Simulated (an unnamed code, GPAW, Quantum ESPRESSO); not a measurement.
# CdF2: valence-band photoemission, part 6 of 7

What would valence photoemission of CdF2 look like, and what sets its shape? Spin–orbit coupling is left out of the bands throughout.

unnamed code, Quantum ESPRESSO 7.5 and GPAW 26.7.0; DFT, LDA, plane-wave PAW, default files, scalar-relativistic (the session's first sound run).

So far, gap on the k-mesh (eV): step 2 (the base run, LDA) 2.81; step 3 (with PBEsol) 2.94; step 4 (a coarser DOS mesh, LDA) 2.81; step 5 (the same cell in Quantum ESPRESSO) 2.76.

## Step 8: Quantum ESPRESSO: bands

Level of this step: DFT, LDA, plane waves, ultrasoft GBRV pseudopotentials, scalar-relativistic (Quantum ESPRESSO).

The bands are solved at chosen points on the fixed potential.

bands.in

```
&control
  calculation = 'bands'
  prefix = 'pes'
  outdir = './tmp'
  pseudo_dir = './pp'
  verbosity = 'high'
/
&system
  ibrav = 0
  nat = 3
  ntyp = 2
  ecutwfc = 40.0
  ecutrho = 200.0
  occupations = 'smearing'
  nbnd = 23
  smearing = 'fd'
  degauss = 0.00147
/
&electrons
  conv_thr = 3e-09
  mixing_beta = 0.5
  electron_maxstep = 120
  diago_full_acc = .true.
/
ATOMIC_SPECIES
Cd 112.4140 cd_lda_v1.uspp.F.UPF
F 18.9984 f_lda_v1.4.uspp.F.UPF
CELL_PARAMETERS angstrom
 0.000000000 2.694000000 2.694000000
 2.694000000 0.000000000 2.694000000
 2.694000000 2.694000000 0.000000000
ATOMIC_POSITIONS crystal
Cd 0.000000000 0.000000000 0.000000000
F 0.750000000 0.750000000 0.750000000
F 0.250000000 0.250000000 0.250000000
K_POINTS crystal
92
 0.00000000 0.00000000 0.00000000 1
 0.03333333 0.00000000 0.03333333 1
 0.06666667 0.00000000 0.06666667 1
 0.10000000 0.00000000 0.10000000 1
 0.13333333 0.00000000 0.13333333 1
 0.16666667 0.00000000 0.16666667 1
 ! [... 84 more points ...]
 0.50000000 0.01666667 0.51666667 1
 0.50000000 0.00000000 0.50000000 1
```

The run is started by

```
OMP_NUM_THREADS=1 mpirun -n 2 pw.x -nk 2 -in bands.in > bands.out
```

Output:

```text
[banner, memory and clock lines left out]
Program PWSCF v.7.5 starts

          URL

     Atomic positions and unit cell read from directory:
     ./tmp/pes.save/

     Message from routine setup:
     using ibrav=0 with symmetry is DISCOURAGED, use correct ibrav instead

     G-vector sticks info

     bravais-lattice index     =            0
     lattice parameter (alat)  =       7.1997  a.u.
     unit-cell volume          =     263.8878 (a.u.)^3
     number of atoms/cell      =            3
     number of atomic types    =            2
     number of electrons       =        26.00
     number of Kohn-Sham states=           23
     kinetic-energy cutoff     =      40.0000  Ry
     charge density cutoff     =     200.0000  Ry
     Exchange-correlation=  SLA  PZ   NOGX NOGC
                           (   1   1   0   0   0   0   0)

     celldm(1)=   7.199651  celldm(2)=   0.000000  celldm(3)=   0.000000
     celldm(4)=   0.000000  celldm(5)=   0.000000  celldm(6)=   0.000000

     crystal axes: (cart. coord. in units of alat)
               a(1) = (   0.000000   0.707107   0.707107 )
               a(2) = (   0.707107   0.000000   0.707107 )
               a(3) = (   0.707107   0.707107   0.000000 )

     reciprocal axes: (cart. coord. in units 2 pi/alat)
               b(1) = ( -0.707107  0.707107  0.707107 )
               b(2) = (  0.707107 -0.707107  0.707107 )
               b(3) = (  0.707107  0.707107 -0.707107 )

     PseudoPot. # 1 for Cd read from file:
     ./pp/cd_lda_v1.uspp.F.UPF
     Pseudo is Ultrasoft + core correction, Zval = 12.0
     Generated by new atomic code, or converted to UPF format
     Using radial grid of  889 points,  6 beta functions with:
                l(1) =   0
                l(2) =   0
                l(3) =   1
                l(4) =   1
                l(5) =   2
                l(6) =   2
     Q(r) pseudized with  6 coefficients,  rinner =    1.000   1.000   1.000
                                                       1.000   1.000

     PseudoPot. # 2 for F  read from file:
     ./pp/f_lda_v1.4.uspp.F.UPF
     Pseudo is Ultrasoft, Zval =  7.0
     Generated by new atomic code, or converted to UPF format
     Using radial grid of  799 points,  4 beta functions with:
                l(1) =   0
                l(2) =   0
                l(3) =   1
                l(4) =   1
     Q(r) pseudized with  8 coefficients,  rinner =    0.950   0.950   0.950

     atomic species   valence    mass     pseudopotential
     Cd               12.00   112.41400     Cd( 1.00)
     F                 7.00    18.99840     F ( 1.00)

     48 Sym. Ops., with inversion, found

                                    s                        frac. trans.

      isym =  1     identity

 cryst.   s( 1) = (     1          0          0      )
                  (     0          1          0      )
                  (     0          0          1      )

 cart.    s( 1) = (  1.0000000 -0.0000000  0.0000000 )
                  ( -0.0000000  1.0000000  0.0000000 )
                  ( -0.0000000  0.0000000  1.0000000 )

      isym =  2     180 deg rotation - cart. axis [0,0,1]

 cryst.   s( 2) = (     0          1         -1      )
                  (     1          0         -1      )
                  (     0          0         -1      )

 cart.    s( 2) = ( -1.0000000  0.0000000  0.0000000 )
                  (  0.0000000 -1.0000000  0.0000000 )
                  (  0.0000000 -0.0000000  1.0000000 )

      isym =  3     180 deg rotation - cart. axis [0,1,0]

 cryst.   s( 3) = (     0         -1          1      )
                  (     0         -1          0      )
                  (     1         -1          0      )

 cart.    s( 3) = ( -1.0000000 -0.0000000 -0.0000000 )
                  (  0.0000000  1.0000000 -0.0000000 )
                  (  0.0000000  0.0000000 -1.0000000 )

      isym =  4     180 deg rotation - cart. axis [1,0,0]

 cryst.   s( 4) = (    -1          0          0      )
                  (    -1          0          1      )
                  (    -1          1          0      )

 cart.    s( 4) = (  1.0000000  0.0000000 -0.0000000 )
                  ( -0.0000000 -1.0000000 -0.0000000 )
                  ( -0.0000000 -0.0000000 -1.0000000 )

      isym =  5     180 deg rotation - cart. axis [1,1,0]

 cryst.   s( 5) = (    -1          0          1      )
[...]
cart.    s( 5) = ( -0.0000000  1.0000000 -0.0000000 )
[...]
isym =  6     180 deg rotation - cart. axis [1,-1,0]

 cryst.   s( 6) = (     0         -1          0      )
[...]
cart.    s( 6) = (  0.0000000 -1.0000000 -0.0000000 )
[...]
isym =  7      90 deg rotation - cart. axis [0,0,-1]

 cryst.   s( 7) = (     0          1          0      )
[...]
cart.    s( 7) = (  0.0000000  1.0000000  0.0000000 )
[...]
isym =  8      90 deg rotation - cart. axis [0,0,1]

 cryst.   s( 8) = (     1          0         -1      )
[...]
cart.    s( 8) = ( -0.0000000 -1.0000000  0.0000000 )
[...]
isym =  9     180 deg rotation - cart. axis [1,0,1]

 cryst.   s( 9) = (    -1          1          0      )
[...]
cart.    s( 9) = (  0.0000000  0.0000000  1.0000000 )
[...]
isym = 10     180 deg rotation - cart. axis [-1,0,1]

 cryst.   s(10) = (     0          0         -1      )
[...]
cart.    s(10) = ( -0.0000000  0.0000000 -1.0000000 )
[...]
isym = 11      90 deg rotation - cart. axis [0,1,0]

 cryst.   s(11) = (     0          0          1      )
[...]
cart.    s(11) = ( -0.0000000 -0.0000000  1.0000000 )
[...]
isym = 12      90 deg rotation - cart. axis [0,-1,0]

 cryst.   s(12) = (     1         -1          0      )
[...]
cart.    s(12) = (  0.0000000 -0.0000000 -1.0000000 )
[...]
isym = 13     180 deg rotation - cart. axis [0,1,1]

 cryst.   s(13) = (     1          0          0      )
[...]
cart.    s(13) = ( -1.0000000  0.0000000 -0.0000000 )
[...]
isym = 14     180 deg rotation - cart. axis [0,1,-1]

 cryst.   s(14) = (    -1          0          0      )
[...]
cart.    s(14) = ( -1.0000000 -0.0000000  0.0000000 )
[...]
isym = 15      90 deg rotation - cart. axis [-1,0,0]

 cryst.   s(15) = (     0         -1          1      )
[...]
cart.    s(15) = (  1.0000000 -0.0000000 -0.0000000 )
[...]
Computing kpt #:     1  of    46 on this pool

     Computing kpt #:     2  of    46 on this pool

     Computing kpt #:     3  of    46 on this pool

     Computing kpt #:     4  of    46 on this pool

     Computing kpt #:     5  of    46 on this pool

     Computing kpt #:     6  of    46 on this pool

     Computing kpt #:     7  of    46 on this pool

     Computing kpt #:     8  of    46 on this pool

     Computing kpt #:     9  of    46 on this pool

     Computing kpt #:    10  of    46 on this pool

     Computing kpt #:    11  of    46 on this pool

     Computing kpt #:    12  of    46 on this pool

     Computing kpt #:    13  of    46 on this pool

     Computing kpt #:    14  of    46 on this pool

     Computing kpt #:    15  of    46 on this pool

     Computing kpt #:    16  of    46 on this pool

[...]
Computing kpt #:    39  of    46 on this pool

     Computing kpt #:    40  of    46 on this pool

     Computing kpt #:    41  of    46 on this pool

     Computing kpt #:    42  of    46 on this pool

     Computing kpt #:    43  of    46 on this pool

     Computing kpt #:    44  of    46 on this pool

     Computing kpt #:    45  of    46 on this pool

     Computing kpt #:    46  of    46 on this pool

     ethr =  1.15E-11,  avg # of iterations = 62.7

     End of band structure calculation

          k = 0.0000 0.0000 0.0000 (  1139 PWs)   bands (ev):

   -16.1343 -14.9593  -1.2595  -1.2595  -1.2595   0.0354   0.0354   3.3160
     3.3160   3.3160   3.8959   3.8959   3.8959   7.1064  16.6213  16.6213
    16.6213  21.4287  23.9889  23.9889  27.4571  27.4571  27.4571

          k = 0.0000 0.0471-0.0000 (  1127 PWs)   bands (ev):

   -16.1292 -14.9637  -1.2532  -1.2532  -1.2433   0.0296   0.0368   3.2639
     3.3017   3.3017   3.8950   3.8950   3.8953   7.1690  16.5393  16.6423
    16.6423  21.5506  23.8826  23.9966  27.4066  27.4742  27.4742

          k = 0.0000 0.0943-0.0000 (  1127 PWs)   bands (ev):

   -16.1141 -14.9768  -1.2343  -1.2343  -1.1953   0.0110   0.0408   3.1182
     3.2572   3.2572   3.8934   3.8944   3.8944   7.3460  16.3187  16.7041
    16.7041  21.8673  23.6175  24.0196  27.2591  27.5263  27.5263

          k =-0.0000 0.1414 0.0000 (  1139 PWs)   bands (ev):

   -16.0895 -14.9980  -1.2030  -1.2030  -1.1175  -0.0211   0.0471   2.9066
     3.1791   3.1791   3.8903   3.8992   3.8992   7.6126  16.0134  16.8026
    16.8026  22.1734  23.4064  24.0577  27.0262  27.6148  27.6148

          k =-0.0000 0.1886 0.0000 (  1138 PWs)   bands (ev):

   -16.0563 -15.0261  -1.1590  -1.1590  -1.0123  -0.0688   0.0557   2.6601
     3.0667   3.0667   3.8860   3.9134   3.9134   7.9428  15.6725  16.9319
    16.9319  22.0178  23.7030  24.1108  26.7239  27.7044  27.7044

          k = 0.0000 0.2357-0.0000 (  1130 PWs)   bands (ev):

   -16.0158 -15.0597  -1.1025  -1.1025  -0.8840  -0.1342   0.0661   2.4045
     2.9222   2.9222   3.8806   3.9381   3.9381   8.3164  15.3292  17.0844
    17.0844  21.4885  24.1784  24.4201  26.3710  27.6842  27.6842

          k =-0.0000 0.2828 0.0000 (  1134 PWs)   bands (ev):

   -15.9696 -15.0972  -1.0337  -1.0337  -0.7375  -0.2192   0.0778   2.1593
     2.7510   2.7510   3.8736   3.9717   3.9717   8.7198  15.0032  17.2514
    17.2514  20.8402  24.2597  25.3042  25.9862  27.6361  27.6361

          k =-0.0000 0.3300 0.0000 (  1118 PWs)   bands (ev):

   -15.9194 -15.1369  -0.9529  -0.9529  -0.5783  -0.3238   0.0905   1.9382
     2.5598   2.5598   3.8656   4.0120   4.0120   9.1439  14.7057  17.4242
    17.4242  20.1475  24.3535  25.5879  26.2828  27.5708  27.5708

          k = 0.0000 0.3771-0.0000 (  1118 PWs)   bands (ev):

[...]
17.5942  19.4398  24.4576  25.1929  27.3290  27.4915  27.4915

          k = 0.0000 0.4243-0.0000 (  1118 PWs)   bands (ev):

[...]
17.7540  18.7355  24.5691  24.8164  27.4028  27.4028  28.4263

          k = 0.0000 0.4714-0.0000 (  1118 PWs)   bands (ev):

[...]
17.8973  18.0502  24.4726  24.6835  27.3112  27.3112  29.5592

          k =-0.0000 0.5185 0.0000 (  1126 PWs)   bands (ev):

[...]
18.0194  18.0194  24.1735  24.7949  27.2236  27.2236  30.4165

          k =-0.0000 0.5657 0.0000 (  1126 PWs)   bands (ev):

[...]
18.1170  18.1170  23.9294  24.8957  27.1471  27.1471  31.0844

          k =-0.0000 0.6128 0.0000 (  1130 PWs)   bands (ev):

[...]
18.1879  18.1879  23.7487  24.9771  27.0878  27.0878  31.1200

          k = 0.0000 0.6600-0.0000 (  1122 PWs)   bands (ev):

[...]
18.2309  18.2309  23.6378  25.0305  27.0503  27.0503  30.9451

          k = 0.0000 0.7071 0.0000 (  1138 PWs)   bands (ev):

[...]
18.2453  18.2453  23.6004  25.0489  27.0374  27.0374  30.8859

          k = 0.0118 0.7071 0.0118 (  1122 PWs)   bands (ev):

[...]
k = 0.0236 0.7071 0.0236 (  1122 PWs)   bands (ev):

[...]
k = 0.0354 0.7071 0.0354 (  1128 PWs)   bands (ev):

[...]
k = 0.0471 0.7071 0.0471 (  1128 PWs)   bands (ev):

[...]
k = 0.0589 0.7071 0.0589 (  1132 PWs)   bands (ev):

[...]
k = 0.0707 0.7071 0.0707 (  1132 PWs)   bands (ev):

[...]
k = 0.0825 0.7071 0.0825 (  1130 PWs)   bands (ev):

[...]
k = 0.0943 0.7071 0.0943 (  1132 PWs)   bands (ev):

[...]
k = 0.1061 0.7071 0.1061 (  1132 PWs)   bands (ev):

[...]
k = 0.1179 0.7071 0.1179 (  1132 PWs)   bands (ev):

[...]
k = 0.1296 0.7071 0.1296 (  1136 PWs)   bands (ev):

[...]
k = 0.1414 0.7071 0.1414 (  1128 PWs)   bands (ev):

[...]
k = 0.1532 0.7071 0.1532 (  1136 PWs)   bands (ev):

[...]
k = 0.1650 0.7071 0.1650 (  1136 PWs)   bands (ev):

[...]
k = 0.4596 0.4596-0.0000 (  1131 PWs)   bands (ev):

[...]
k = 0.4243 0.4243-0.0000 (  1131 PWs)   bands (ev):

[...]
k = 0.2121 0.2121-0.0000 (  1131 PWs)   bands (ev):

[...]
k = 0.1061 0.1061-0.0000 (  1135 PWs)   bands (ev):

[...]
16.6897  21.7773  23.8452  23.8452  27.4297  27.4497  27.4497

          k = 0.0707 0.0707 0.0707 (  1134 PWs)   bands (ev):

[...]
16.7734  22.1452  23.6906  23.6906  27.3732  27.4291  27.4419

          k = 0.0943 0.0943 0.0943 (  1131 PWs)   bands (ev):

[...]
16.8871  22.5592  23.5083  23.5083  27.1277  27.4321  27.4321

          k = 0.1179 0.1179 0.1179 (  1137 PWs)   bands (ev):

[...]
17.0273  22.9479  23.3156  23.3156  26.8491  27.4208  27.4208

          k = 0.1414 0.1414 0.1414 (  1122 PWs)   bands (ev):

   -16.0043 -15.0726  -1.1171  -1.1171  -0.8392  -0.0015  -0.0015   2.3572
     3.0636   3.0636   3.4728   3.9107   3.9107   8.4608  15.1936  17.1896
    17.1896  23.1250  23.1250  23.2412  26.5659  27.4088  27.4088

          k = 0.1650 0.1650 0.1650 (  1125 PWs)   bands (ev):

   -15.9611 -15.1102  -1.0767  -1.0767  -0.7009  -0.0038  -0.0038   2.1586
     2.9778   2.9778   3.2999   3.9196   3.9196   8.8376  14.8854  17.3684
    17.3684  22.9447  22.9447  23.3922  26.2955  27.3968  27.3968

          k = 0.1886 0.1886 0.1886 (  1128 PWs)   bands (ev):

   -15.9136 -15.1518  -1.0372  -1.0372  -0.5504  -0.0006  -0.0006   1.9757
     2.8852   2.8852   3.1094   3.9299   3.9299   9.2256  14.5882  17.5572
    17.5572  22.7798  22.7798  23.4000  26.0485  27.3860  27.3860

          k = 0.2121 0.2121 0.2121 (  1125 PWs)   bands (ev):

   -15.8625 -15.1968  -1.0006  -1.0006  -0.3917   0.0091   0.0091   1.8138
     2.7898   2.7898   2.9076   3.9408   3.9408   9.6156  14.3033  17.7485
    17.7485  22.6337  22.6337  23.3016  25.8298  27.3771  27.3771

          k = 0.2357 0.2357 0.2357 (  1131 PWs)   bands (ev):

[... further rows ...]
```

Numbers from this step:

| Quantity | Value |
| --- | --- |
| gap on the path | 2.756 eV |
| least direct gap on the path | 3.211 eV |
| valence top on path | 1.00e-4 eV |

Electronic bands along the path, in eV, zero at the valence-band maximum; v1 is the highest filled band, c1 the lowest empty one:

```
          point     v4     v3     v2     v1    c1
              Γ  -1.03  -0.45  -0.45  -0.45  2.76
0.47 of the way  -1.79  -0.48  -0.34  -0.34  4.79
              X  -3.08  -0.55  -0.09  -0.09  7.71
0.47 of the way  -2.77  -0.60  -0.23  -0.12  7.72
              U  -2.35  -1.00  -0.37  -0.20  7.67
      jump to K  -2.35  -1.00  -0.37  -0.20  7.67
0.47 of the way  -1.54  -1.23  -0.41  -0.41  5.55
              Γ  -1.03  -0.45  -0.45  -0.45  2.76
0.53 of the way  -1.47  -1.24  -0.42  -0.42  4.88
              L  -1.93  -1.93  -0.37  -0.37  6.90
0.47 of the way  -1.98  -1.56  -0.47  -0.25  7.23
              W  -1.58  -1.58  -0.65   0.00  7.78
0.47 of the way  -2.52  -0.61  -0.61  -0.04  7.75
              X  -3.08  -0.55  -0.09  -0.09  7.71
```

At this level the gap is 2.76 eV on the path.

On this path the gap is indirect, 2.76 eV, with the valence top at W and the conduction bottom at Γ. The least direct gap is 3.21 eV.

[end of part 6 of 7]

[Logs are printed without paths, hosts, clocks, repeated set-up lines and the standing remarks that a program may print on its own settings, such as how far it seeks lower states.]

[Hosts, paths, dates, database ids (printed as entryN), source tags and the programs' standing remarks are cut or masked in the printed files.]

[Maps of the electrostatic potential energy from the unnamed code leave out the sawtooth potential of an applied field or a dipole correction, so their vacuum need not be flat; work functions include it.]

[Peak lists hold at most the 14 tallest peaks of each spectrum; further lines can be left out.]
